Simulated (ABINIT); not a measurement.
# GaSe (R3m): zone-centre phonons, part 2 of 3

Aim: the zone-centre modes of GaSe (R3m).

ABINIT 10.8.3; DFT LDA, scalar-relativistic, plane waves, HGH norm-conserving pseudopotentials.

So far. Step 3 (Relaxation): The volume changes by -15.3 % in this run and stands -15.3 % from the first cell. Step 4 (Self-consistent run for the response): The cell stands at -0.92 GPa: the relaxation ran with a smoothed and higher cutoff and on another k mesh. The relaxed cell has a = 3.676, c = 23.307 Å (conventional setting).

## (6) Linear response at Γ

The derivative of the wavefunctions by k comes first, since the response to a field is built on it; then the field and the displacements that symmetry doesn't supply are solved at q = 0.

It reads the wavefunctions written in step 4.

Input file dfpt_gamma.abi:

```
ndtset 2

# common to the responses
getwfk_filepath "gso_WFK"
kptopt 2
nqpt 1
qpt 0.0 0.0 0.0
asr 0
chneut 0

# d/dk
rfelfd1 2
rfdir1 1 1 1
iscf1 -3
tolwfr1 1.0d-20

# displacements, field
rfphon2 1
rfatpol2 1 4
rfdir2 1 1 1
rfelfd2 3
getddk2 1
tolvrs2 1.0d-10
prtwf2 0

# basis, mesh and filling
ecut 20.0
ixc 7
ngkpt 6 6 6
nshiftk 1
shiftk 0.5 0.5 0.5
istwfk *1
occopt 1
nband 9
nstep 100
diemac 9.0
prtebands 0
prtgsr 0
useylm 1

# cell and atoms
acell 15.21912066 15.21912066 15.21912066
rprim 
    0.2282406429 0.1317747966 0.9646458479
    -0.2282406429 0.1317747966 0.9646458479
    0.0 -0.2635495932 0.9646458479
ntypat 2
znucl 31 34
natom 4
typat 1 1 2 2
xred 
    0.9493339473 0.9493339473 0.9493339473
    0.0502965256 0.0502965256 0.0502965256
    0.2338402607 0.2338402607 0.2338402607
    0.4325292664 0.4325292664 0.4325292664
pp_dirpath "./pseudo"
pseudos "Ga.hgh, Se.hgh"
```

Run with:

```bash
OMP_NUM_THREADS=1 mpirun -n 8 abinit dfpt_gamma.abi > dfpt_gamma.log
```

dfpt_gamma.abo, the main output file:

```text
[banners, grids, parts of the stress and lines that vanish by symmetry left out]
- input  file    -> dfpt_gamma.abi
- output file    -> dfpt_gamma.abo
- root for input  files -> dfpt_gammai
[...]
DATASET    1 : space group R3 m (#160); Bravais hR (rhombohedral)
[...]
nfft =      262144          nkpt =         108
[...]
DATASET    2 : space group R3 m (#160); Bravais hR (rhombohedral)
[...]
nfft =      262144          nkpt =         108
[...]
== DATASET  1 ==================================================================
[...]
cutoff_energies: {ecut:  20.0, pawecutdg:  -1.0, }
[...]
Exchange-correlation functional for the present dataset will be:
  LDA: Perdew-Wang 92 LSD fit to Ceperley-Alder data - ixc=7
[...]
- 34.00000   6.00000     10605                znucl, zion, pspdat
[...]
Perturbation : derivative vs k along direction   1
[...]
-ETOT  1  -21.600654618434     -2.160E+01 2.566E-01 0.000E+00
 ETOT  2  -21.634071083311     -3.342E-02 2.390E-03 0.000E+00
 ETOT  3  -21.634235990510     -1.649E-04 3.172E-05 0.000E+00
 ETOT  4  -21.634237772664     -1.782E-06 5.915E-07 0.000E+00
 ETOT  5  -21.634237800671     -2.801E-08 1.193E-08 0.000E+00
[...]
At SCF step   15   max residual=  9.98E-21 < tolwfr=  1.00E-20 =>converged.
[...]
Perturbation : derivative vs k along direction   2
[...]
-ETOT  1  -21.600206056995     -2.160E+01 2.175E-01 0.000E+00
[...]
At SCF step   15   max residual=  9.98E-21 < tolwfr=  1.00E-20 =>converged.
[...]
Perturbation : derivative vs k along direction   3
[...]
-ETOT  1  -21.602521256773     -2.160E+01 2.849E-01 0.000E+00
[...]
At SCF step   15   max residual=  9.98E-21 < tolwfr=  1.00E-20 =>converged.
[...]
1        1       1.5487275114   -0.0000000000
     1        2       0.0000000000    0.0000000000
     1        3       0.0000000001    0.0000000000
     2        1       0.0000000000    0.0000000000
     2        2       1.5487275111   -0.0000000000
     2        3      -0.0000000007   -0.0000000000
     3        1       0.0000000001    0.0000000000
     3        2      -0.0000000007   -0.0000000000
     3        3      41.4969432604   -0.0000000000
[...]
== DATASET  2 ==================================================================
[...]
cutoff_energies: {ecut:  20.0, pawecutdg:  -1.0, }
[...]
Exchange-correlation functional for the present dataset will be:
  LDA: Perdew-Wang 92 LSD fit to Ceperley-Alder data - ixc=7
[...]
Perturbation : displacement of atom   1   along direction   1
[...]
-ETOT  1   569.70679057229      3.188E+02 1.503E+00 1.785E+07
[...]
At SCF step   13       vres2   =  3.00E-11 < tolvrs=  1.00E-10 =>converged.
[...]
Perturbation : displacement of atom   2   along direction   1
[...]
-ETOT  1   571.29738185865      3.204E+02 1.310E+00 1.789E+07
[...]
At SCF step   13       vres2   =  5.22E-11 < tolvrs=  1.00E-10 =>converged.
[...]
Perturbation : displacement of atom   3   along direction   1
[...]
-ETOT  1   3723.7596152134      2.224E+03 7.172E+00 1.179E+08
[...]
At SCF step   15       vres2   =  2.43E-12 < tolvrs=  1.00E-10 =>converged.
[...]
Perturbation : displacement of atom   4   along direction   1
[...]
-ETOT  1   3729.3332897675      2.230E+03 7.046E+00 1.180E+08
[...]
At SCF step   14       vres2   =  6.65E-11 < tolvrs=  1.00E-10 =>converged.
[...]
Perturbation : homogeneous electric field along direction   1
[...]
-ETOT  1  -407.87990497959     -4.079E+02 1.052E+01 2.232E+05
[...]
ETOT 12  -433.67307576337      6.139E-12 1.733E-14 1.402E-10
 ETOT 13  -433.67307576337      1.080E-12 3.663E-16 4.264E-12
 At SCF step   13       vres2   =  4.26E-12 < tolvrs=  1.00E-10 =>converged.
[...]
Dielectric tensor, in cartesian coordinates,
[...]
1    6   1    6         9.0339102924        -0.0000000000
   1    6   2    6        -0.0000000000        -0.0000000000
   1    6   3    6         0.0000000000        -0.0000000000
   2    6   1    6        -0.0000000000        -0.0000000000
   2    6   2    6         9.0339102902        -0.0000000000
   2    6   3    6         0.0000000000        -0.0000000000
   3    6   1    6         0.0000000000        -0.0000000000
   3    6   2    6        -0.0000000000        -0.0000000000
   3    6   3    6         6.8472781513        -0.0000000000
  Effective charges, in cartesian coordinates,
[...]
1    1   1    6         2.1250645750         0.0000000000
   2    1   1    6        -0.0000000000         0.0000000000
   3    1   1    6        -0.0000000000         0.0000000000
   1    2   1    6         2.1002511459         0.0000000000
   2    2   1    6         0.0000000000         0.0000000000
[...]
Effective charges, in cartesian coordinates,
[...]
2    6   1    4        -0.0000000000         0.0000000000
   3    6   1    4         0.0000000000         0.0000000000
   1    6   2    4         0.0000000000         0.0000000000
   2    6   2    4        -2.3413301299         0.0000000000
   3    6   2    4         0.0000000000         0.0000000000
   1    6   3    4        -0.0000000000         0.0000000000
   2    6   3    4        -0.0000000000         0.0000000000
   3    6   3    4        -0.9312711991         0.0000000000
  Phonon wavevector (reduced coordinates) :  0.00000  0.00000  0.00000
 Phonon energies in Hartree :
[...]
Phonon frequencies in cm-1    :
-  2.694121E-01  2.694131E-01  2.376207E+00  6.045624E+01  6.045624E+01
-  1.340440E+02  2.097559E+02  2.097559E+02  2.137566E+02  2.137566E+02
-  2.419804E+02  3.131607E+02
  Phonon at Gamma, with non-analyticity in the
[...]
Phonon energies in Hartree :
[...]
Phonon frequencies in cm-1    :
-  2.694121E-01  2.376207E+00  5.365040E+00  6.045624E+01  6.046150E+01
-  1.340440E+02  2.097559E+02  2.098525E+02  2.137566E+02  2.419804E+02
-  2.480756E+02  3.131607E+02
  Phonon at Gamma, with non-analyticity in the
[...]
Phonon energies in Hartree :
[...]
Phonon frequencies in cm-1    :
-  2.694131E-01  2.376207E+00  5.365040E+00  6.045624E+01  6.046150E+01
-  1.340440E+02  2.097559E+02  2.098525E+02  2.137566E+02  2.419804E+02
-  2.480756E+02  3.131607E+02
  Phonon at Gamma, with non-analyticity in the
[...]
Phonon energies in Hartree :
[...]
Phonon frequencies in cm-1    :
-  2.694121E-01  2.694131E-01  2.384496E+00  6.045624E+01  6.045624E+01
-  1.340561E+02  2.097559E+02  2.097559E+02  2.137566E+02  2.137566E+02
-  2.490689E+02  3.131607E+02
[...]
fcart2     0.0000000000E+00  0.0000000000E+00  0.0000000000E+00
           strten2     0.0000000000E+00  0.0000000000E+00  0.0000000000E+00
================================================================================
```

The job ended after 2.6 min (8 MPI ranks of Arm Neoverse V2, shared host).

This step gave:

```yaml
miss_of_the_charge_sum_rule: 0.4384 e
largest_acoustic_frequency_at_the_zone_centre_before_the_sum_rule: 2.38 cm⁻¹
highest_optical_zone_centre_mode_no_lo_to_term: 313.2 cm⁻¹
lowest_optical_zone_centre_mode: 60.46 cm⁻¹
mean_high_frequency_dielectric_constant: 8.305
largest_born_charge_in_size_third_of_the_trace: 1.871 e
```

Born charge (rows field, columns displacement), before the sum rule (e), principal values of the symmetric part by kind of site:

```csv
atom,atoms with these values,low,middle,high,mean
Ga1,1,0.92,2.13,2.13,1.72
Ga2,1,0.89,2.10,2.10,1.70
Se3,1,-2.32,-2.32,-0.87,-1.84
Se4,1,-2.34,-2.34,-0.93,-1.87
```

In full for Se4:

```
-2.34  0.00  0.00
 0.00 -2.34  0.00
 0.00  0.00 -0.93
```

High-frequency dielectric tensor:

```
9.03 0.00 0.00
0.00 9.03 0.00
0.00 0.00 6.85
```

The acoustic modes at Γ come out as far as 2.4 cm⁻¹ from zero, where they should vanish, a small numerical error; the Born charges miss their sum rule by 0.44 e, too much: mesh or cutoff is short for the field response.

## (7) Modes with the sum rule

anaddb reads the merged derivatives, imposes the acoustic sum rule and charge neutrality, and adds the LO-TO term along chosen directions.

Input file anaddb.abi:

```
ddb_filepath "gamma_DDB"
output_file "anaddb.abo"
outdata_prefix "anaddb"
asr 1
chneut 1
enunit 2
eivec 1
nph1l 1
qph1l 0.0 0.0 0.0 1.0
dieflag 1
nph2l 3
qph2l 
    1.0 0.0 0.0 0.0
    0.0 0.0 1.0 0.0
    1.0 1.0 1.0 0.0
```

Input file mrgddb.in:

```
gamma_DDB
merged
2
dfpt_gammao_DS2_DDB
gso_DDB
```

Run with:

```bash
mrgddb < mrgddb.in > mrgddb.log
OMP_NUM_THREADS=1 anaddb anaddb.abi > anaddb.log
```

anaddb.abo, the main output file:

```text
[banners, grids, parts of the stress and lines that vanish by symmetry left out]
-outvars_anaddb: echo values of input variables ----------------------

 Flags :
[...]
Dielectric Tensor and Effective Charges
[...]
Effective charge tensors after
[...]
Phonon wavevector (reduced coordinates) :  0.00000  0.00000  0.00000
 Phonon energies in Hartree :
[...]
Phonon energies in meV     :
-  0.000000E+00  0.000000E+00  0.000000E+00  7.495545E+00  7.495545E+00
-  1.661514E+01  2.600643E+01  2.600643E+01  2.650240E+01  2.650240E+01
-  3.000047E+01  3.882667E+01
 Phonon frequencies in cm-1    :
-  0.000000E+00  0.000000E+00  0.000000E+00  6.045565E+01  6.045565E+01
-  1.340102E+02  2.097560E+02  2.097560E+02  2.137563E+02  2.137563E+02
-  2.419701E+02  3.131582E+02
 Phonon frequencies in Thz     :
-  0.000000E+00  0.000000E+00  0.000000E+00  1.812415E+00  1.812415E+00
-  4.017524E+00  6.288326E+00  6.288326E+00  6.408252E+00  6.408252E+00
-  7.254082E+00  9.388246E+00
 Phonon energies in Kelvin  :
-  0.000000E+00  0.000000E+00  0.000000E+00  8.698219E+01  8.698219E+01
-  1.928107E+02  3.017921E+02  3.017921E+02  3.075476E+02  3.075476E+02
-  3.481410E+02  4.505647E+02
[...]
-  1  0.00000000E+00  0.00000000E+00 -1.35823304E-03
-     0.00000000E+00  0.00000000E+00  0.00000000E+00
-  2  0.00000000E+00  0.00000000E+00 -1.35823305E-03
-     0.00000000E+00  0.00000000E+00  0.00000000E+00
-  3  0.00000000E+00  0.00000000E+00 -1.35823304E-03
-     0.00000000E+00  0.00000000E+00  0.00000000E+00
-  4  0.00000000E+00  0.00000000E+00 -1.35823306E-03
-     0.00000000E+00  0.00000000E+00  0.00000000E+00
[...]
-  1  0.00000000E+00  1.35823175E-03  0.00000000E+00
-     0.00000000E+00  0.00000000E+00  0.00000000E+00
-  2  0.00000000E+00  1.35823421E-03  0.00000000E+00
-     0.00000000E+00  0.00000000E+00  0.00000000E+00
-  3  0.00000000E+00  1.35823189E-03  0.00000000E+00
-     0.00000000E+00  0.00000000E+00  0.00000000E+00
-  4  0.00000000E+00  1.35823433E-03  0.00000000E+00
-     0.00000000E+00  0.00000000E+00  0.00000000E+00
[...]
-  1  1.35823175E-03  0.00000000E+00  0.00000000E+00
-     0.00000000E+00  0.00000000E+00  0.00000000E+00
-  2  1.35823421E-03  0.00000000E+00  0.00000000E+00
-     0.00000000E+00  0.00000000E+00  0.00000000E+00
-  3  1.35823189E-03  0.00000000E+00  0.00000000E+00
-     0.00000000E+00  0.00000000E+00  0.00000000E+00
-  4  1.35823433E-03  0.00000000E+00  0.00000000E+00
-     0.00000000E+00  0.00000000E+00  0.00000000E+00
[...]
-  1  1.36321819E-03  0.00000000E+00  0.00000000E+00
-     0.00000000E+00  0.00000000E+00  0.00000000E+00
-  2 -1.35607482E-03  0.00000000E+00  0.00000000E+00
-     0.00000000E+00  0.00000000E+00  0.00000000E+00
[...]
-     1         -0.000000     0.000000     0.000000     0.000000
-     2         -0.000000    -0.000000     0.000000     0.000000
-     3         -0.000000     0.000000    -0.000000     0.000000
-     4          0.032884     0.000002     0.000000     0.032884
-     5          0.000002    -0.032884     0.000000     0.032884
[...]
-     7         -0.720298    -0.000001    -0.000000     0.720298
[...]
-   1     Real    0.0000E+00  0.0000E+00  0.0000E+00  0.0000E+00  0.0000E+00  0.0000E+00  0.0000E+00
[...]
-   2     Real    0.0000E+00  0.0000E+00  0.0000E+00  0.0000E+00  0.0000E+00  0.0000E+00  0.0000E+00
[...]
-   3     Real    0.0000E+00  0.0000E+00  0.0000E+00  0.0000E+00  0.0000E+00  0.0000E+00  0.0000E+00
[...]
-   4     Real    7.9805E-09  0.0000E+00  0.0000E+00  3.7089E-13  0.0000E+00  0.0000E+00  7.9805E-09
[...]
-   5     Real    0.0000E+00  7.9805E-09  0.0000E+00 -3.7089E-13  0.0000E+00  0.0000E+00  7.9805E-09
[...]
-   7     Real    3.8579E-06  0.0000E+00  0.0000E+00  4.5463E-12  0.0000E+00  0.0000E+00  3.8579E-06
[...]
-   8     Real    0.0000E+00  3.8579E-06  0.0000E+00 -4.5463E-12  0.0000E+00  0.0000E+00  3.8579E-06
[...]
-   9     Real    1.4247E-04  0.0000E+00  0.0000E+00  6.2599E-11  0.0000E+00  0.0000E+00  1.4247E-04
[...]
-  10     Real    0.0000E+00  1.4247E-04  0.0000E+00 -6.2599E-11  0.0000E+00  0.0000E+00  1.4247E-04
[...]
Phonon at Gamma, with non-analyticity in the
[...]
Phonon energies in Hartree :
[...]
Phonon energies in meV     :
[...]
-  3.077935E+01  3.882667E+01
 Phonon frequencies in cm-1    :
[...]
-  2.482522E+02  3.131582E+02
 Phonon frequencies in Thz     :
[...]
-  7.442415E+00  9.388246E+00
 Phonon energies in Kelvin  :
[...]
-  3.571796E+02  4.505647E+02
[...]
Phonon at Gamma, with non-analyticity in the
[...]
Phonon energies in Hartree :
[...]
Phonon energies in meV     :
[...]
-  3.087901E+01  3.882667E+01
 Phonon frequencies in cm-1    :
[...]
-  2.490560E+02  3.131582E+02
 Phonon frequencies in Thz     :
[...]
-  7.466512E+00  9.388247E+00
 Phonon energies in Kelvin  :
[...]
-  3.583361E+02  4.505648E+02
[...]
-  4  0.00000000E+00  1.35823433E-03  0.00000000E+00
-     0.00000000E+00  0.00000000E+00  0.00000000E+00
[...]
-  1  1.35823175E-03  0.00000000E+00  0.00000000E+00
-     0.00000000E+00  0.00000000E+00  0.00000000E+00
-  2  1.35823421E-03  0.00000000E+00  0.00000000E+00
-     0.00000000E+00  0.00000000E+00  0.00000000E+00
-  3  1.35823188E-03  0.00000000E+00  0.00000000E+00
-     0.00000000E+00  0.00000000E+00  0.00000000E+00
-  4  1.35823433E-03  0.00000000E+00  0.00000000E+00
-     0.00000000E+00  0.00000000E+00  0.00000000E+00
[...]
-  1  1.36321819E-03  0.00000000E+00  0.00000000E+00
-     0.00000000E+00  0.00000000E+00  0.00000000E+00
[...]
Phonon at Gamma, with non-analyticity in the
[...]
Phonon energies in Hartree :
[...]
Phonon energies in meV     :
-  0.000000E+00  0.000000E+00  0.000000E+00  7.495545E+00  7.496046E+00
-  1.661546E+01  2.600643E+01  2.601788E+01  2.650240E+01  2.903916E+01
-  3.084399E+01  3.882667E+01
 Phonon frequencies in cm-1    :
-  0.000000E+00  0.000000E+00  0.000000E+00  6.045565E+01  6.045969E+01
-  1.340127E+02  2.097560E+02  2.098484E+02  2.137563E+02  2.342166E+02
-  2.487736E+02  3.131582E+02
 Phonon frequencies in Thz     :
-  0.000000E+00  0.000000E+00  0.000000E+00  1.812415E+00  1.812536E+00
-  4.017599E+00  6.288326E+00  6.291096E+00  6.408252E+00  7.021638E+00
-  7.458043E+00  9.388246E+00
 Phonon energies in Kelvin  :
-  0.000000E+00  0.000000E+00  0.000000E+00  8.698219E+01  8.698801E+01
-  1.928144E+02  3.017921E+02  3.019250E+02  3.075476E+02  3.369855E+02
-  3.579296E+02  4.505648E+02
[...]
-  3 -8.82691176E-04 -8.82691397E-04 -6.15351847E-06
-     0.00000000E+00  0.00000000E+00  0.00000000E+00
-  4  9.23667973E-04  9.23668283E-04 -5.78657208E-06
-     0.00000000E+00  0.00000000E+00  0.00000000E+00
[...]
Direction                     Dielectric constant
[...]
0.00000   0.00000   1.00000      7.25550054
   1.00000   1.00000   1.00000     10.55068851
-
```

The job ended after 0.52 s (1 thread).

This step gave:

* mean static dielectric constant: 10.55
* highest mode moved by the LO-TO term: 249.1 cm⁻¹

No LO-TO term; unit eigenvectors of the mass-weighted matrix, from anaddb's displacements. The modes at Γ (shares of kinetic energy by element, %):

| mode | frequency (cm⁻¹) | Ga % | Se % |
| --- | --- | --- | --- |
| 1 | 0.0 | 47 | 53 |
| 2 | 0.0 | 47 | 53 |
| 3 | 0.0 | 47 | 53 |
| 4 | 60.5 | 47 | 53 |
| 5 | 60.5 | 47 | 53 |
| 6 | 134.0 | 15 | 85 |
| 7 | 209.8 | 53 | 47 |
| 8 | 209.8 | 53 | 47 |
| 9 | 213.8 | 53 | 47 |
| 10 | 213.8 | 53 | 47 |
| 11 | 242.0 | 53 | 47 |
| 12 | 313.2 | 85 | 15 |

Displacements in mode 4 (60.5 cm⁻¹), the largest set to 1:
```
Ga1  1.00  0.00  0.00
Ga2 -0.99  0.00  0.00
Se3  0.99  0.00  0.00
Se4 -1.00  0.00  0.00
```

Displacements in mode 9 (213.8 cm⁻¹), the largest set to 1:
```
Ga1  1.00  0.00  0.00
Ga2  0.72  0.00  0.00
Se3 -0.89  0.00  0.00
Se4 -0.63  0.00  0.00
```

Static dielectric tensor (ions relaxed, fixed cell):

```
12.20  0.00  0.00
 0.00 12.20  0.00
 0.00  0.00  7.26
```

Before neutrality was imposed the Born charges missed it by 0.44 e, so ε₀, the LO modes and the intensities above are not converged in mesh or cutoff.

[end of part 2 of 3]

[Host names and launcher messages were left out of these logs when they were recorded.]

[Logs are printed without paths, hosts, clocks, repeated set-up lines and the standing remarks that a program may print on its own settings, such as how far it seeks lower states.]

[Hosts, paths, dates, database ids (printed as entryN), source tags and the programs' standing remarks are cut or masked in the printed files.]
